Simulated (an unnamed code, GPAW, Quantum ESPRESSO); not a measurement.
# Angle-resolved view of the (211) face of bcc Be (12-atom slab), part 2 of 3

Wanted: the bands by layer, the work function or ionisation potential, and valence spectra of the (211) face of bcc Be (12-atom slab).

unnamed code, Quantum ESPRESSO 7.5 and GPAW 26.7.0; DFT, PBEsol, plane-wave PAW, default files, scalar-relativistic (the session's first sound run).

So far, work function, upper face (eV): step 3 (relaxing the atoms) 4.74.

This is not the structure that Be takes at ambient pressure and room temperature (hexagonal, No. 194); it is a model or a phase of other conditions.

### 4. Layer-resolved bands, DOS and potential (continued)

Maxima picked by a test of local sharpness, so broad peaks and shoulders can be missing; peaks within 0.45 eV of a curve's cut are left out. Valence peaks, by row:

```
photon energy (eV)  binding energy (eV)  height (% of the maximum within 13 eV)  main shell  its share (%)
              21.2                  4.6                                   97.08       Be 2s           76.3
              21.2                  2.8                                     100       Be 2s          57.88
              21.2                  2.5                                    99.8       Be 2s          51.74
              21.2                 0.25                                   61.76       Be 2s          54.13
               100                  6.2                                   82.67       Be 2s          98.22
               100                 4.65                                     100       Be 2s          95.67
               100                  3.4                                   83.39       Be 2s          92.49
               100                  2.9                                   86.45       Be 2s          91.03
               100                 0.25                                   51.63       Be 2s          89.37
              1487                  6.3                                   92.35       Be 2s          99.88
              1487                 4.75                                     100       Be 2s          99.67
              1487                  2.9                                   77.76       Be 2s          99.19
              1487                 0.25                                   43.54       Be 2s          98.98
              5415                  6.3                                   93.09       Be 2s          99.97
              5415                 4.75                                     100       Be 2s          99.91
              5415                  2.9                                   77.06       Be 2s          99.77
              5415                 0.25                                   42.93       Be 2s           99.7
              5950                  6.3                                   93.12       Be 2s          99.97
              5950                 4.75                                     100       Be 2s          99.92
              5950                  2.9                                   77.03       Be 2s          99.79
              5950                 0.25                                   42.91       Be 2s          99.73
```

The planar mean, electrostatic potential oscillates, so the rows of the table below give means over windows of 1 Å about each position, cut where the curve ends. Its maxima inside the range that stand out by 2 % of the span (Å: eV): 9.5: -3.18, 11.5: -4.70, 12.6: -6.90, 13.6: -7.02, 14.6: -6.90, 15.8: -4.70, 17.7: -3.18. Its minima: 8.5: -11.4, 10.5: -10.6, 12.2: -7.97, 13.1: -8.42, 14.2: -8.42, 15.0: -7.97, 16.8: -10.6, 18.7: -11.4.

From the Fermi level. Table of planar mean, electrostatic potential by z; means over each step:

z (Å), planar mean, electrostatic potential (eV) and a bar from the least value:
```
        0        4.7 ##############################
        1        4.7 ##############################
        2        4.7 ##############################
        3        4.7 ##############################
        4        4.7 ##############################
        5        4.7 ##############################
        6        4.7 ##############################
        7        3.5 ###########################
        8       -5.3 ########
        9       -7.9 ##
       10       -7.1 ####
       11       -8.1 #
       12       -6.9 ####
       13       -7.7 ##
       14       -7.7 ##
       15       -7.3 ###
       16       -6.8 ####
       17       -8.8 
       18       -6.0 ######
       19       -8.2 #
       20        2.4 #########################
       21        4.6 ##############################
       22        4.7 ##############################
       23        4.7 ##############################
       24        4.7 ##############################
       25        4.7 ##############################
       26        4.7 ##############################
       27        4.7 ##############################
```

Sums over each group's atoms; left-over states aren't shared out by site. Site centres, by row:

```
       group  element  shell  occupied states  centre of occupied part (eV)  centre up to the window's top (eV)
     layer 1       Be     2s            1.213                        -4.548                               -3.24
     layer 2       Be     2s            1.295                        -5.106                              -3.931
     layer 3       Be     2s            1.322                        -6.136                              -4.715
      middle       Be     2s            5.129                        -6.228                              -4.576
other layers       Be     2s            6.386                        -5.625                                -4.2
```

Recipe: projected DOS times atomic cross section and asymmetry factor (unpolarised light, 54.7° from the beam), occupied states only, Fermi edge at 300 K, a Lorentzian width of 0.05 eV growing by 0.05 eV per eV of binding energy, and a resolution of 0.3 eV. Each atom is damped by exp[−depth/(λ cos θ)], θ = 60° from the normal, λ from the universal curve. Curves are cut 10 eV under the photon energy, above any shell that the free atom's threshold puts out of reach, or at the lower edge of the window: 11.2 eV at 21.2 eV, 13.1 eV at 100 eV, 13.1 eV at 1486.7 eV, 13.1 eV at 5414.7 eV and 13.1 eV at 5950 eV. A star in tables and legends marks shells that hold the states left over by the projection (36.1 % of the filled ones), a stand-in for orbitals that the files don't project on. Matrix elements of the solid and inelastic losses aren't modelled, nor non-dipole terms, which matter above 3 keV.

How the area divides among the shells (%):

| shell | 21.2 eV | 100 eV | 1486.7 eV | 5414.7 eV | 5950 eV |
| --- | --- | --- | --- | --- | --- |
| Be 2s | 73.4 | 94.6 | 99.6 | 99.9 | 99.9 |
| Be 2p* | 26.6 | 5.4 | 0.4 | 0.1 | 0.1 |

Regions along c: top from 16.7 to 23.0 Å, middle from 11.4 to 15.9 Å.

States with weight above 0.08 nearest the zero at (½,0) of the zone, within the window kept, -8.0 to 2.3 eV (levels that the program groups as degenerate share a row):

```
E (eV)  weight, total  weight, top  weight, middle
 -5.11           1.00         0.12            0.42
 -5.02           1.00         0.36            0.07
 -4.73           1.00         0.27            0.39
 -3.56           1.00         0.29            0.33
 -2.92           1.00         0.42            0.14
 -2.40           1.00         0.31            0.26
 -1.05           1.00         0.25            0.28
 -0.52           1.00         0.26            0.27
  0.36           1.00         0.27            0.29
  0.93           1.00         0.19            0.55
```

States with weight above 0.08 nearest the zero at Γ of the zone, within the window kept, -8.0 to 2.3 eV (levels that the program groups as degenerate share a row):

| E (eV) | weight, total | weight, top | weight, middle |
| --- | --- | --- | --- |
| -3.68 | 1.00 | 0.38 | 0.20 |
| -3.63 | 1.00 | 0.27 | 0.19 |
| -2.54 | 1.00 | 0.29 | 0.38 |
| -2.28 | 1.00 | 0.26 | 0.31 |
| -0.94 | 1.00 | 0.29 | 0.34 |
| 0.12 | 1.00 | 0.23 | 0.41 |
| 0.39 | 1.00 | 0.28 | 0.22 |
| 1.09 | 1.00 | 0.20 | 0.55 |
| 1.28 | 1.00 | 0.22 | 0.37 |
| 1.36 | 1.00 | 0.28 | 0.22 |

States with weight above 0.08 nearest the zero at (0,½) of the zone, within the window kept, -8.0 to 2.3 eV (levels that the program groups as degenerate share a row):

| E (eV) | weight, total | weight, top | weight, middle |
| --- | --- | --- | --- |
| -4.07 | 2.00 | 0.13 | 1.48 |
| -3.64 | 2.00 | 0.39 | 0.70 |
| -3.45 | 2.00 | 0.39 | 0.47 |
| -2.67 | 2.00 | 0.91 | 0.14 |
| -2.40 | 2.00 | 0.51 | 0.80 |
| -2.30 | 2.00 | 0.64 | 0.61 |
| 1.50 | 2.00 | 0.13 | 1.52 |
| 1.87 | 2.00 | 0.18 | 1.31 |

States with weight above 0.08 nearest the zero at (½,½) of the zone, within the window kept, -8.0 to 2.3 eV (levels that the program groups as degenerate share a row):

```
E (eV)  weight, total  weight, top  weight, middle
 -7.65           2.00         0.60            0.68
 -6.38           2.00         0.53            0.74
 -5.30           2.00         0.34            0.91
 -3.06           2.00         0.82            0.24
 -0.51           2.00         0.91            0.14
  2.13           2.00         0.30            1.03
```

The largest force component on a free atom is 0.027 eV/Å, so the atoms are at rest for these settings too. At the Fermi level the DOS is 2.41 states/eV a cell.

### 5. With LDA

This step: DFT, LDA, plane-wave PAW, default files, scalar-relativistic (unnamed code).

The run is repeated with LDA on the same cell, to see how much the levels hang on the functional.

File input.yaml:

```yaml
crystal:
  lattice:
    - [4.1561320124, 0.0, 0.0]
    - [-5.2896225613, 1.8509823153, 0.0]
    - [0.0, 0.0, 27.2548586945]
  atoms:
    - { symbol: Be, position: [0.5451036713, 0.5451036713, 0.6959815173] }
    - { symbol: Be, position: [0.0442537409, 0.5442537409, 0.6752613796] }
    - { symbol: Be, position: [0.0257797378, 0.0257797378, 0.6261612448] }
    - { symbol: Be, position: [0.5640219723, 0.0640219723, 0.6006009166] }
    - { symbol: Be, position: [0.4166666667, 0.4166666667, 0.556311188] }
    - { symbol: Be, position: [0.0833333332, 0.5833333332, 0.518770396] }
    - { symbol: Be, position: [0.7500000002, 0.7500000002, 0.481229604] }
    - { symbol: Be, position: [0.4166666667, 0.9166666667, 0.443688812] }
    - { symbol: Be, position: [0.269311361, 0.269311361, 0.3993990834] }
    - { symbol: Be, position: [0.8075535956, 0.3075535956, 0.3738387552] }
    - { symbol: Be, position: [0.7890795924, 0.7890795924, 0.3247386204] }
    - { symbol: Be, position: [0.2882296621, 0.7882296621, 0.3040184827] }
kpoints:
  mp_grid: { grid: [26, 26, 1] }
scf:
  occupations: { method: fermi_dirac, width: 0.05 }
  n_extra_bands: 11
hamiltonian:
  xc: lda
  pseudopotentials: { kind: paw }
output:
  forces: true
  write_potential: true
  volumetric_format: []
  eigenstates:
    kpoints:
      - [0.5, 0.0, 0.0]
      - [0.45, 0.0, 0.0]
      - [0.4, 0.0, 0.0]
      - [0.35, 0.0, 0.0]
      - [0.3, 0.0, 0.0]
      - [0.25, 0.0, 0.0]
      # [... 28 more points ...]
      - [0.25, -0.25, 0.0]
      - [0.375, -0.375, 0.0]
    e_range: [-8.0, 4.0]
    unfold:
      supercell_matrix: [[1, 0, 0], [0, 1, 0], [0, 0, 1]]
      layers:
        axis: 3
        edges: [0.157256, 0.386619, 0.417399, 0.582601, 0.61338, 0.842743]
```

Started as:

```sh
$ dft run input.yaml --threads 4 --pin off --max-ram 12288MiB --backend cpu --events-out ev --progress --plain --runs-dir out
```

It took 23 s on 4 threads of Intel Xeon Platinum 8259CL at 2.50GHz (Skylake/Cascade Lake), shared host; peak memory 1.1 GiB.

Numbers from this step:

| Property | Result |
| --- | --- |
| free energy | -1055.8672 eV |
| energy at zero smearing | -1055.8571 eV |
| smearing term TS | 0.02019 eV |
| Fermi energy | 0.9081 eV |
| work function, upper face | 4.853 eV |
| work function, lower face | 4.853 eV |

A(k,E), total over k along the path and E. Zero: Fermi level.

Ten even steps from '0' (0.06 eV⁻¹) to '9' (3.75 eV⁻¹), each cell a mean:
```
263100073301564026677200062425
122100045311541014444310034101
223210026233510134512442126000
321152344341100126710243343200
333325445212001514630013345320
353101112004025225542000012244
433300001012133025454320002024
344310012143200014354452002000
125351021442300144424313131000
145123243336830152424513543300
464314534223971532356521325311
444401232432665233156553342355
334332355455862142036534345532
225454445435850440244542445320
343323444555621420156443444320
723453453456313222136534454652
821533321133344331334653422336
432435400011214421122467400132
133565300223033512230364210255
032244321121024311320152221343
014474122103014321200033112232
002462100123035202300001100036
```
Columns: k along the path (Å⁻¹) from 0 to 8.80 (not evenly spaced); rows upwards: E (eV) from -7.7 to 2.24.

Peaks of A(k,E) at the labelled points: for each region the eleven nearest the zero at most, each over 6 % of that point's highest, and the highest may be left out; weight and spread sum the levels within three half widths or 0.3 eV, so near peaks share levels. Peaks of the spectral function, the first 40 of 100 rows:

```csv
point,weight on,E (eV),A (1/eV),weight near the peak,rms spread of levels (eV)
"(½,0)",total,-5.04,4.293,5,0.293
"(½,0)",total,-3.52,1.955,1,0
"(½,0)",total,-2.9,2.069,2,0.255
"(½,0)",total,-2.4,1.977,2,0.255
"(½,0)",total,-1.04,1.933,2,0.273
"(½,0)",total,-0.52,1.97,2,0.273
"(½,0)",total,0.34,1.953,2,0.29
"(½,0)",total,0.92,1.904,2,0.29
"(½,0)",top,-5,0.964,0.925,0.241
"(½,0)",top,-3.52,0.574,0.288,0
"(½,0)",top,-2.9,0.814,0.741,0.252
"(½,0)",top,-2.42,0.636,0.741,0.252
"(½,0)",top,-1.04,0.494,0.514,0.273
"(½,0)",top,-0.52,0.51,0.514,0.273
"(½,0)",top,0.34,0.51,0.458,0.285
"(½,0)",top,0.92,0.376,0.458,0.285
"(½,0)",middle,-5.3,1.838,2.214,0.303
"(½,0)",middle,-3.52,0.616,0.327,0
"(½,0)",middle,-2.9,0.358,0.39,0.241
"(½,0)",middle,-2.4,0.497,0.39,0.241
"(½,0)",middle,-1.04,0.549,0.543,0.273
"(½,0)",middle,-0.5,0.536,0.543,0.273
"(½,0)",middle,0.36,0.617,0.842,0.275
"(½,0)",middle,0.92,0.98,0.842,0.275
Γ,total,-7,1.641,1,0
Γ,total,-4.94,1.833,1,0
Γ,total,-4.22,2.103,3,0.281
Γ,total,-3.64,3.498,3,0.281
Γ,total,-2.5,2.394,2,0.137
Γ,total,-2.32,2.376,2,0.137
Γ,total,-0.96,1.82,1,0
Γ,total,0.32,2.57,2,0.127
Γ,total,1.36,3.86,3,0.136
Γ,top,-7,0.347,0.21,0
Γ,top,-4.94,0.524,0.298,0
Γ,top,-4.2,0.342,0.768,0.21
Γ,top,-3.64,1.105,0.768,0.21
Γ,top,-2.52,0.672,0.553,0.137
Γ,top,-0.96,0.516,0.287,0
Γ,top,0.32,0.677,0.514,0.127
```

The planar mean, electrostatic potential oscillates, so the rows of the table below give means over windows of 1 Å about each position, cut where the curve ends. Its maxima inside the range that stand out by 2 % of the span (Å: eV): 9.5: -3.04, 11.5: -4.59, 12.6: -6.84, 13.6: -6.96, 14.6: -6.84, 15.8: -4.59, 17.7: -3.04. Its minima: 8.5: -11.5, 10.5: -10.7, 12.2: -7.96, 13.1: -8.41, 14.2: -8.41, 15.0: -7.96, 16.8: -10.7, 18.7: -11.5.

From the Fermi level. The planar mean, electrostatic potential by z; means over each step:

z (Å), planar mean, electrostatic potential (eV) and a bar from the least value:
```
        0        4.9 ##############################
        1        4.9 ##############################
        2        4.9 ##############################
        3        4.9 ##############################
        4        4.9 ##############################
        5        4.8 ##############################
        6        4.8 ##############################
        7        3.6 ###########################
        8       -5.3 ########
        9       -7.9 ##
       10       -7.1 ####
       11       -8.1 ##
       12       -6.8 ####
       13       -7.7 ###
       14       -7.7 ##
       15       -7.3 ###
       16       -6.8 ####
       17       -8.8 
       18       -6.0 ######
       19       -8.2 #
       20        2.5 #########################
       21        4.7 ##############################
       22        4.8 ##############################
       23        4.9 ##############################
       24        4.9 ##############################
       25        4.9 ##############################
       26        4.9 ##############################
       27        4.9 ##############################
```

Levels are drawn here with a half width of 0.2 eV, so heights of A(k,E) don't compare between steps with other widths.

The two runs compared:

```
                      quantity  this run  base run  difference
work function, upper face (eV)    4.8529    4.7399       0.113
work function, lower face (eV)    4.8529    4.7399       0.113
```

One result that differs is the work function, upper face, 4.85 eV against 4.74 eV.

### 6. The same cell in Quantum ESPRESSO

This step: DFT, PBEsol, plane waves, ultrasoft GBRV pseudopotentials, scalar-relativistic (Quantum ESPRESSO 7.5).

The main run's cell is run in Quantum ESPRESSO, with other potentials, to see which digits hang on the program.

File scf.in:

```
&control
  calculation = 'scf'
  prefix = 'pes'
  outdir = './tmp'
  pseudo_dir = './pp'
  tprnfor = .true.
/
&system
  ibrav = 0
  nat = 12
  ntyp = 1
  ecutwfc = 40.0
  ecutrho = 200.0
  occupations = 'smearing'
  nbnd = 35
  smearing = 'fd'
  degauss = 0.00367
/
&electrons
  conv_thr = 7.2e-08
  mixing_beta = 0.3
  electron_maxstep = 120
  mixing_mode = 'local-TF'
/
ATOMIC_SPECIES
Be 9.0122 be_pbesol_v1.4.uspp.F.UPF
CELL_PARAMETERS angstrom
 4.156132012 -0.000000000 0.000000000
 -5.289622561 1.850982315 0.000000000
 0.000000000 0.000000000 27.254858695
ATOMIC_POSITIONS crystal
Be 0.545103671 0.545103671 0.695981517
Be 0.044253741 0.544253741 0.675261380
Be 0.025779738 0.025779738 0.626161245
Be 0.564021972 0.064021972 0.600600917
Be 0.416666667 0.416666667 0.556311188
Be 0.083333333 0.583333333 0.518770396
Be 0.750000000 0.750000000 0.481229604
Be 0.416666667 0.916666667 0.443688812
Be 0.269311361 0.269311361 0.399399083
Be 0.807553596 0.307553596 0.373838755
Be 0.789079592 0.789079592 0.324738620
Be 0.288229662 0.788229662 0.304018483
K_POINTS automatic
26 26 1 0 0 0
```

Started as:

```sh
$ OMP_NUM_THREADS=1 mpirun -n 4 pw.x -nk 4 -in scf.in > scf.out
```

Residual by cycle:

cycle, log10 residual and a bar from the least value:
```
        1        0.9 ##############################
        2        0.8 #############################
        3       -0.1 ########################
        4        0.4 ###########################
        5        0.3 ##########################
        6        0.1 ##########################
        7       -0.4 ######################
        8       -0.7 #####################
        9       -1.1 ##################
       10       -2.4 ###########
       11       -3.0 #######
       12       -4.4
```

The run was cut off at its time limit.

After 12 cycles the residual stands at 4.4e-5.

(Part 2 of 3 ends here.)

[Logs are printed without paths, hosts, clocks, repeated set-up lines and the standing remarks that a program may print on its own settings, such as how far it seeks lower states.]

[Hosts, paths, dates, database ids (printed as entryN), source tags and the programs' standing remarks are cut or masked in the printed files.]

[Maps of the electrostatic potential energy from the unnamed code leave out the sawtooth potential of an applied field or a dipole correction, so their vacuum need not be flat; work functions include it.]
